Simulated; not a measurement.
# Bands by layer and vacuum level of bilayer ZrS3

Wanted: the bands by layer, the work function or ionisation potential, and valence spectra of bilayer ZrS3.

Main program and level: unnamed code; DFT, PBEsol, plane-wave PAW, default files, scalar-relativistic, in the first sound run; inputs show where later runs differ.

### 1. The starting structure

It takes space group P2_1/m (No. 11, monoclinic). Conventional cell: a = 5.178 Å, b = 3.652 Å, c = 9.198 Å, α = 90.00°, β = 97.42°, γ = 90.00°. Nearest to Zr lie 8 S at 2.61 to 2.74 Å. Nearest to S lie 1 S at 2.06 Å and 2 Zr at 2.62 Å. Nearest to S lie 4 Zr at 2.61 to 2.74 Å. Nearest to S lie 1 S at 2.06 Å and 2 Zr at 2.62 Å. Farther neighbours and most contacts between anions are not listed.

### 2. The crystal that the slab is cut from

The crystal itself, as given and without relaxation, is the reference for what the surface changes.

Input file input.yaml:

```yaml
crystal:
  lattice:
    - [5.1784842734, 0.0, 0.0]
    - [0.0, 3.65162466, 0.0]
    - [-1.1882176588, 0.0, 9.120816197]
  atoms:
    - { symbol: Zr, position: [0.71524155, 0.25, 0.34821327] }
    - { symbol: Zr, position: [0.28475845, 0.75, 0.65178673] }
    - { symbol: S, position: [0.47661566, 0.75, 0.17618738] }
    - { symbol: S, position: [0.52338434, 0.25, 0.82381262] }
    - { symbol: S, position: [0.76213642, 0.75, 0.55279375] }
    - { symbol: S, position: [0.23786358, 0.25, 0.44720625] }
    - { symbol: S, position: [0.12573562, 0.25, 0.82409441] }
    - { symbol: S, position: [0.87426438, 0.75, 0.17590559] }
kpoints:
  mp_grid: { grid: [6, 6, 4] }
scf:
  occupations: { method: fermi_dirac, width: 0.02 }
  n_extra_bands: 4
hamiltonian:
  xc: pbesol
  pseudopotentials: { kind: paw }
output:
  forces: true
  stress: true
```

The run is started by

```
$ dft run input.yaml --threads 4 --pin off --max-ram 14336MiB --backend cpu --events-out ev --progress --plain --runs-dir out
```

Numbers of over 12 decimals in the logs are rounded to 6 here.

The program printed:

```text
scf.n_extra_bands = 4 over 30 filled bands (N_el = 60.0): the run solves 34 bands
Engine: dft, aarch64-unknown-linux-gnu
Pseudopotentials: kind: paw
Pseudopotential: Zr, paw, valence charge 12, recommended cutoff 420 eV (normal), Zr.paw
Pseudopotential: S, paw, valence charge 6, recommended cutoff 420 eV (normal), S.paw
Functional definition: PBEsol
  exchange = pbesol_x
  correlation = pbesol_c
Crystal: 8 atoms, lattice volume = 172.474 Å³
Basis set: ecut = 420 eV, 3389 PW (Γ), exchange–correlation on 72×50×128 points (8 copies of the dense FFT grid, shifted against one another)
Bands: 34, of which v1, the nominal top of the filled ones, is band 30 counted from 1 (29 counted from 0)
Symmetry: 4 space group operations
Space group: P21/m (ITA 11), of the structure as read, at distance tolerance 5.6e-5 Å
k-points: 56 of 144
Non-local potential: Zr, projectors of the file, l = 0: 3, l = 1: 2, l = 2: 2, l = 3: 2
Non-local potential: S, projectors of the file, l = 0: 2, l = 1: 2, l = 2: 2
PAW form: soft (Blöchl's): semilocal exchange-correlation on the pseudo side does not see the compensation charge
PAW frozen core: Zr, regenerated for the run's functional, and the local potential with it (the file was generated under x = pbe(κ = 0.804, μ = 0.219515), c = pbe(β = 0.066725))
PAW frozen core: S, regenerated for the run's functional, and the local potential with it (the file was generated under x = pbe(κ = 0.804, μ = 0.219515), c = pbe(β = 0.066725))
PAW one-centre angular grid: Zr, 590 points (default); XC on 64 Gauss nodes
PAW one-centre angular grid: S, 110 points (default); XC on 64 Gauss nodes
Initial density: superposition of atomic densities (neutral atoms: chi_scale 0, normalization atom), corrected by the library's trained network
Initial wavefunctions: pseudopotential atomic-orbital guess
Functional: x = pbesol(κ = 0.804, μ = 0.123457), c = pbesol(β = 0.046)
SCF iter   1: F=—  HF=-13576.943932 eV  |F-HF|=—  |Δ(HF+E_count)|=         —  Δρ=7.18e-3  dr2=2.39e-1  ethr=1.77e-3  ⟨swp⟩=6.4  Hψ=8160  notcnv=0
preconditioner: auto → Resta (q_TF=auto, 2.288 Å⁻¹)  ε∞=6.9  [insulator: Δε(μ)=0.988 eV  Ē_g=7.737 eV  σ=0.020 eV  W_gap=1.00  n_scr=40 (ndim 8)  ℏωp=18.8 eV  f_vac=0.023  D(μ)=0.00/eV (n_scr^D=0)  ε∞_Penn≈6.9]
SCF iter   2: F=—  HF=-13576.912196 eV  |F-HF|=—  |Δ(HF+E_count)|=   3.17e-2  Δρ=2.57e-3  dr2=1.32e-2  ethr=3.98e-4  ⟨swp⟩=2.4  Hψ=2620  notcnv=0
SCF iter   3: F=—  HF=-13576.912145 eV  |F-HF|=—  |Δ(HF+E_count)|=   5.09e-5  Δρ=1.31e-3  dr2=3.42e-3  ethr=2.19e-5  ⟨swp⟩=2.3  Hψ=2919  notcnv=0
SCF iter   4: F=—  HF=-13576.912193 eV  |F-HF|=—  |Δ(HF+E_count)|=   4.88e-5  Δρ=2.07e-4  dr2=1.37e-4  ethr=5.70e-6  ⟨swp⟩=2.0  Hψ=3155  notcnv=0
SCF iter   5: F=—  HF=-13576.912203 eV  |F-HF|=—  |Δ(HF+E_count)|=   1.00e-5  Δρ=8.12e-5  dr2=1.29e-5  ethr=2.29e-7  ⟨swp⟩=2.3  Hψ=2851  notcnv=0
SCF iter   6: F=—  HF=-13576.912144 eV  |F-HF|=—  |Δ(HF+E_count)|=   5.97e-5  Δρ=1.88e-5  dr2=9.95e-7  ethr=2.15e-8  ⟨swp⟩=2.0  Hψ=3015  notcnv=0
SCF iter   7: F=-13576.912144 eV  HF=-13576.912144 eV  |F-HF|=5.05e-8  |Δ(HF+E_count)|=   3.62e-7  Δρ=4.94e-6  dr2=7.92e-8  ethr=1.67e-10  ⟨swp⟩=5.0  Hψ=7876  notcnv=0
SCF 1 converged in 7 iterations: F = -13576.912144 eV  dr2 = 7.92e-8
  greatest PAW one-centre occupation: 0.996 electrons in one spin orbital (limit 2), on the Zr atom at site 1 (counted from 0), in its partial waves of l = 0
SCF converged after 7 iterations
Free energy (F): -13576.912144 eV
Harris-Foulkes:  -13576.912144 eV  (|F-HF|=5.05e-8)
Internal energy: -13576.912144 eV  (E = F + TS)
E sigma→0 (E₀):  -13576.912144 eV
Fermi energy:    7.441614 eV
--- Per-component energies (eV) ---
  E_band       = -327.919466
  E_kinetic    = 1305.519488
  E_local      = -3162.183980  (includes V_loc(G=0)·N_el)
  E_nonlocal   = 332.078776
  E_hartree    = 1147.180931
  E_xc         = -898.841490
  E_vxc        = -906.373031  (∫ρ·V_xc dr)
  E_paw        = -9303.848041  (= ΣΔE_a)
  E_vpaw       = -191.318347  (= ΣTr[D̂ρ^β])
  E_aug_tail   = 0.000055  (compensation charges beyond the density's cutoff)
  E_ewald      = -2997.521021
  E_core_change = 0.703137  (= ΣΔE_core)
  E_smearing   = -0.000000  (= −TS)
  E_closure    = -0.000000  (closes the sum)
  Σ components = -13576.912144   (vs F -13576.912144, Δ=0.00e0)
--- Forces (eV/Å), atoms counted from 1 ---
  atom   1  Zr     0.00273264     0.00000000     0.04622119
  atom   2  Zr    -0.00273264     0.00000000    -0.04622119
  atom   3  S     -0.24688902     0.00000000     0.17520407
  atom   4  S      0.24688902     0.00000000    -0.17520407
  atom   5  S     -0.00034095     0.00000000    -0.00172812
  atom   6  S      0.00034095     0.00000000     0.00172812
  atom   7  S     -0.24576656     0.00000000    -0.18829036
  atom   8  S      0.24576656     0.00000000     0.18829036
  max |Σ_I F_I| component: 2.78e-17 eV/Å
--- Stress (GPa, compression-positive) ---
       -1.780547       0.000000       0.025408
        0.000000      -3.029917       0.000000
        0.025409       0.000000      -2.296219
  P = ⅓ Tr σ = -2.3689 GPa (-23.689 kbar)
```

Elapsed: 4 s, on 4 threads of Arm Neoverse V2, shared host; peak memory 0.62 GiB.

Numbers from this step:

```
free energy         : -13576.9121 eV
Fermi energy        : 7.442 eV
gap by band count   : 1.052 eV
symmetry operations : 4
pressure            : -2.369 GPa
```

The largest force, 0.31 eV/Å, shows that the atoms would still move at this level, mesh and basis. At -2.4 GPa the cell is away from the equilibrium volume of this level: left free, it would shrink.

### 3. Relaxation

System of this step: ZrS3. The cell holds 16 atoms: 12 S and 4 Zr. Cell: a = 5.178 Å, b = 3.652 Å, c = 30.033 Å, α = 90.0°, β = 90.0°, γ = 90.0°. It derives from ZrS3. How the cell was made: sheets cut from a layered crystal; 2 sheets. Regions: L1, 2 atoms (2 S); L2, 1 atom (1 Zr); L3, 1 atom (1 S); mid, 4 atoms (4 S); rest, 8 atoms (5 S and 3 Zr). Vacuum lies along c.

The cut or typed positions aren't at rest, and spectra shift with geometry, so the relaxation comes first. A dispersion term is on, which sets the spacing of the sheets.

Input file input.yaml:

```yaml
crystal:
  lattice:
    - [5.178484273, 0.0, 0.0]
    - [0.0, 3.65162466, 0.0]
    - [0.0, 0.0, 30.0328272852]
  atoms:
    - { symbol: S, position: [0.70719207, 0.25, 0.750273262] }
    - { symbol: S, position: [0.104905448, 0.25, 0.750187684] }
    - { symbol: Zr, position: [0.905751378, 0.75, 0.6979443] }
    - { symbol: S, position: [0.405843564, 0.75, 0.667880637] }
    - { symbol: S, position: [0.90579807, 0.25, 0.635814253] }
    - { symbol: Zr, position: [0.405890255, 0.25, 0.605750591] }
    - { symbol: S, position: [0.206736185, 0.75, 0.553507207] }
    - { symbol: S, position: [0.604449563, 0.75, 0.553421629] }
    - { symbol: S, position: [0.936644859, 0.25, 0.446578371] }
    - { symbol: S, position: [0.334358237, 0.25, 0.446492793] }
    - { symbol: Zr, position: [0.135204167, 0.75, 0.394249409] }
    - { symbol: S, position: [0.635296352, 0.75, 0.364185747] }
    - { symbol: S, position: [0.135250859, 0.25, 0.332119363] }
    - { symbol: Zr, position: [0.635343044, 0.25, 0.3020557] }
    - { symbol: S, position: [0.436188974, 0.75, 0.249812316] }
    - { symbol: S, position: [0.833902352, 0.75, 0.249726738] }
kpoints:
  mp_grid: { grid: [4, 6, 1] }
scf:
  occupations: { method: fermi_dirac, width: 0.02 }
  n_extra_bands: 13
hamiltonian:
  xc: pbesol
  pseudopotentials: { kind: paw }
  dispersion: d3bj
output:
  forces: true
  write_potential: true
  volumetric_format: []
relax:
  f_tol: 0.03
  max_steps: 45
```

The program printed:

```text
[...]
Crystal: 16 atoms, lattice volume = 567.917 Å³
Basis set: ecut = 420 eV, 11125 PW (Γ), exchange–correlation on 72×50×432 points (8 copies of the dense FFT grid, shifted against one another)
Bands: 73, of which v1, the nominal top of the filled ones, is band 60 counted from 1 (59 counted from 0)
Symmetry: 4 space group operations
[...]
k-points: 12 of 24
[...]
SCF iter   1: F=—  HF=-27158.180696 eV  |F-HF|=—  |Δ(HF+E_count)|=         —  Δρ=5.52e-3  dr2=5.02e-1  ethr=1.77e-3  ⟨swp⟩=8.3  Hψ=4005  notcnv=0  defer=4
[...]
SCF iter   6: F=-27158.118700 eV  HF=-27158.118711 eV  |F-HF|=1.11e-5  |Δ(HF+E_count)|=   1.33e-5  Δρ=3.12e-5  dr2=1.92e-5  ethr=1.87e-8  ⟨swp⟩=12.8  Hψ=8963  notcnv=0
SCF 1 converged in 6 iterations: F = -27158.118700 eV  dr2 = 1.92e-5
[...]
relax step   1: F+E_penalty+E_count = -27158.11869970 eV  Δ(F+E_penalty+E_count) = +0.000e0 eV  max|allowed force component| = 2.686e-1 eV/Å  Δτ_max = 0.0000 Å  (6 SCF iters, dr2 threshold 2.25e-5 eV, accepted)
[...]
iter 1 solved again at ethr=3.07e-4 eV; its pass at ethr=3.10e-3 eV (dr2=3.68e-1 eV) is discarded
[...]
SCF iter   7: F=-27158.144450 eV  HF=-27158.144450 eV  |F-HF|=7.94e-7  |Δ(HF+E_count)|=   3.83e-6  Δρ=1.79e-5  dr2=3.53e-6  ethr=3.76e-9  ⟨swp⟩=12.2  Hψ=8055  notcnv=0
SCF 2 converged in 7 iterations: F = -27158.144450 eV  dr2 = 3.53e-6
  Residual-converged pass: ⟨swp⟩=1.0  Hψ=924  notcnv=0  max |occ|·‖R‖ = 7.0e-9 eV (tolerance 1.0e-8 eV)  dr2=3.53e-6  dr2_onsite=7.63e-8  max |Δocc| = 6.8e-23
[...]
relax step   2: F+E_penalty+E_count = -27158.14444951 eV  Δ(F+E_penalty+E_count) = -2.575e-2 eV  max|allowed force component| = 2.834e-1 eV/Å  Δτ_max = 0.1947 Å  (7 SCF iters, dr2 threshold 4.51e-6 eV, accepted)
[...]
SCF iter   7: F=-27158.293597 eV  HF=-27158.293597 eV  |F-HF|=1.89e-7  |Δ(HF+E_count)|=   2.01e-6  Δρ=1.12e-5  dr2=1.50e-6  ethr=4.18e-9  ⟨swp⟩=12.0  Hψ=7522  notcnv=0
SCF 3 converged in 7 iterations: F = -27158.293597 eV  dr2 = 1.50e-6
[...]
relax step   3: F+E_penalty+E_count = -27158.29359669 eV  Δ(F+E_penalty+E_count) = -1.491e-1 eV  max|allowed force component| = 9.641e-2 eV/Å  Δτ_max = 0.1911 Å  (7 SCF iters, dr2 threshold 5.02e-6 eV, accepted)
[...]
relax step   4: F+E_penalty+E_count = -27158.32681066 eV  Δ(F+E_penalty+E_count) = -3.321e-2 eV  max|allowed force component| = 1.022e-1 eV/Å  Δτ_max = 0.1234 Å  (8 SCF iters, dr2 threshold 1.08e-6 eV, accepted)
[...]
relax step   5: F+E_penalty+E_count = -27158.32914335 eV  Δ(F+E_penalty+E_count) = -2.333e-3 eV  max|allowed force component| = 8.746e-2 eV/Å  Δτ_max = 0.0503 Å  (6 SCF iters, dr2 threshold 1.21e-6 eV, accepted)
[...]
relax step   6: F+E_penalty+E_count = -27158.33137131 eV  Δ(F+E_penalty+E_count) = -2.228e-3 eV  max|allowed force component| = 5.318e-3 eV/Å  Δτ_max = 0.0165 Å  (5 SCF iters, dr2 threshold 5.60e-6 eV, accepted)
[...]
SCF iter   3: F=-27158.331372 eV  HF=-27158.331372 eV  |F-HF|=1.68e-8  |Δ(HF+E_count)|=   5.23e-8  Δρ=2.95e-6  dr2=6.61e-8  ethr=8.33e-11  ⟨swp⟩=9.2  Hψ=5981  notcnv=0
SCF 7 converged in 3 iterations: F = -27158.331372 eV  dr2 = 6.61e-8
relax step   7: F+E_penalty+E_count = -27158.33137193 eV  Δ(F+E_penalty+E_count) = -6.156e-7 eV  max|allowed force component| = 5.369e-3 eV/Å  Δτ_max = 0.0000 Å  (3 SCF iters, accepted)
NSCF: frozen V_eff on 12 k-points
the band table was solved once a step of the walk had ended and its energy, with any forces and stress, was formed, with the checks that follow a solve (4961 applications of the Hamiltonian). They found nothing against the state; the energy, forces and stress were not computed again (output.eigenvalues in the input reference)
WARN: The output density's exchange-correlation potential varies sharply where the density is thin. Do not read a vacuum level from v_tot or v_xc, or from such a field of the output density. On a cell that repeats whose density bears no net charge and no dipole along the vacuum's axis use v_es (v_loc + v_h of the components); under efield.dipole_correction with no amplitude use v_es + v_field, which holds any externa [...]
SCF converged after 3 iterations
Free energy (F): -27158.331372 eV
[...]
Internal energy: -27158.331372 eV  (E = F + TS)
E sigma→0 (E₀):  -27158.331372 eV
Fermi energy:    2.396153 eV
[...]
--- Forces (eV/Å), atoms counted from 1 ---
  atom   1  S      0.00536896     0.00000000    -0.00265530
  atom   2  S      0.00112880     0.00000000    -0.00024539
  atom   3  Zr    -0.00333569     0.00000000     0.00297110
  atom   4  S      0.00286931     0.00000000     0.00155077
  atom   5  S      0.00123782     0.00000000    -0.00294626
  atom   6  Zr     0.00383613     0.00000000    -0.00044956
  atom   7  S     -0.00102869     0.00000000     0.00155080
  atom   8  S     -0.00393576     0.00000000     0.00169610
  atom   9  S      0.00393576     0.00000000    -0.00169610
  atom  10  S      0.00102869     0.00000000    -0.00155080
  atom  11  Zr    -0.00383613     0.00000000     0.00044956
  atom  12  S     -0.00123782     0.00000000     0.00294626
  atom  13  S     -0.00286931     0.00000000    -0.00155077
  atom  14  Zr     0.00333569     0.00000000    -0.00297110
  atom  15  S     -0.00112880     0.00000000     0.00024539
  atom  16  S     -0.00536896     0.00000000     0.00265530
  max |Σ_I F_I| component: 1.73e-18 eV/Å
--- Band table (eV; the first three rows and the last of 12) ---
  k-point 0: bands = [... 56 lower, 1.5920, 1.6547, 1.7706, 1.8122, 2.9655, 2.9946, 3.5117, 3.5367, ... 9 higher]
  k-point 1: bands = [... 56 lower, 1.3907, 1.3992, 1.4290, 1.4545, 3.6325, 3.6447, 4.1709, 4.2106, ... 9 higher]
  k-point 2: bands = [... 56 lower, 1.0794, 1.1288, 1.1742, 1.1753, 4.5697, 4.6128, 4.7751, 4.8370, ... 9 higher]
  k-point 11: bands = [... 56 lower, 0.8967, 0.8967, 1.0038, 1.0038, 3.5702, 3.5702, 3.6143, 3.6143, ... 9 higher]
--- Relaxed structure (7 steps of the walk, 7 accepted, 0 SCFs on fresh bases) ---
  F+E_penalty+E_count = -27158.33137193 eV   max|allowed force component| = 5.369e-3 eV/Å
  atoms:
    - { symbol: S, position: [0.714916, 0.25, 0.736146] }
    - { symbol: S, position: [0.116313, 0.25, 0.736203] }
    - { symbol: Zr, position: [0.915821, 0.75, 0.685222] }
    - { symbol: S, position: [0.416293, 0.75, 0.657602] }
    - { symbol: S, position: [0.915843, 0.25, 0.624048] }
    - { symbol: Zr, position: [0.416542, 0.25, 0.596468] }
    - { symbol: S, position: [0.211074, 0.75, 0.546844] }
    - { symbol: S, position: [0.611624, 0.75, 0.544728] }
    - { symbol: S, position: [0.929470, 0.25, 0.455272] }
    - { symbol: S, position: [0.330020, 0.25, 0.453156] }
    - { symbol: Zr, position: [0.124552, 0.75, 0.403532] }
    - { symbol: S, position: [0.625252, 0.75, 0.375952] }
    - { symbol: S, position: [0.124801, 0.25, 0.342398] }
    - { symbol: Zr, position: [0.625274, 0.25, 0.314778] }
    - { symbol: S, position: [0.424781, 0.75, 0.263797] }
    - { symbol: S, position: [0.826179, 0.75, 0.263854] }
```

Wall time 45 s (4 threads); peak memory 1.5 GiB; 2.9 min of CPU time.

Step by step:

| step | energy less that of the first step (eV) | largest force component (eV/Å) |
| --- | --- | --- |
| 1 | 0.0000 | 0.2686 |
| 2 | -0.0258 | 0.2834 |
| 3 | -0.1749 | 0.0964 |
| 4 | -0.2081 | 0.1022 |
| 5 | -0.2104 | 0.0875 |
| 6 | -0.2127 | 0.0053 |
| 7 | -0.2127 | 0.0054 |

Forces are held to the 4 operations that the run works with; a distortion that breaks them can't arise in this run.

The atoms that moved most (Å):

| atom | dx | dy | dz | length |
| --- | --- | --- | --- | --- |
| S1 | 0.040 | 0.000 | -0.424 | 0.426 |
| S16 | -0.040 | 0.000 | 0.424 | 0.426 |
| S2 | 0.059 | 0.000 | -0.420 | 0.424 |
| S15 | -0.059 | 0.000 | 0.420 | 0.424 |
| Zr3 | 0.052 | 0.000 | -0.382 | 0.386 |
| Zr14 | -0.052 | 0.000 | 0.382 | 0.386 |
| S5 | 0.052 | 0.000 | -0.353 | 0.357 |
| S12 | -0.052 | 0.000 | 0.353 | 0.357 |

A gap read on the k-mesh alone can miss the band edges.

This step gave:

```
free energy                                                         : -27158.3314 eV
Fermi energy                                                        : 2.396 eV
gap on the k-mesh                                                   : 1.153 eV
ionisation potential, upper face                                    : 6.031 eV
upper vacuum level less the lowest empty level (Kohn–Sham affinity) : 4.878 eV
ionisation potential, lower face                                    : 6.031 eV
```

The relaxation ends 13 meV an atom lower, with a largest force component of 0.0054 eV/Å.

(Continued in part 2 of 3.)

[Logs are printed without paths, hosts, clocks, repeated set-up lines and the standing remarks that a program may print on its own settings, such as how far it seeks lower states.]

[Hosts, paths, dates, database ids (printed as entryN), source tags and the programs' standing remarks are cut or masked in the printed files.]

[Maps of the electrostatic potential energy from the program leave out the sawtooth potential of an applied field or a dipole correction, so their vacuum need not be flat; work functions include it.]
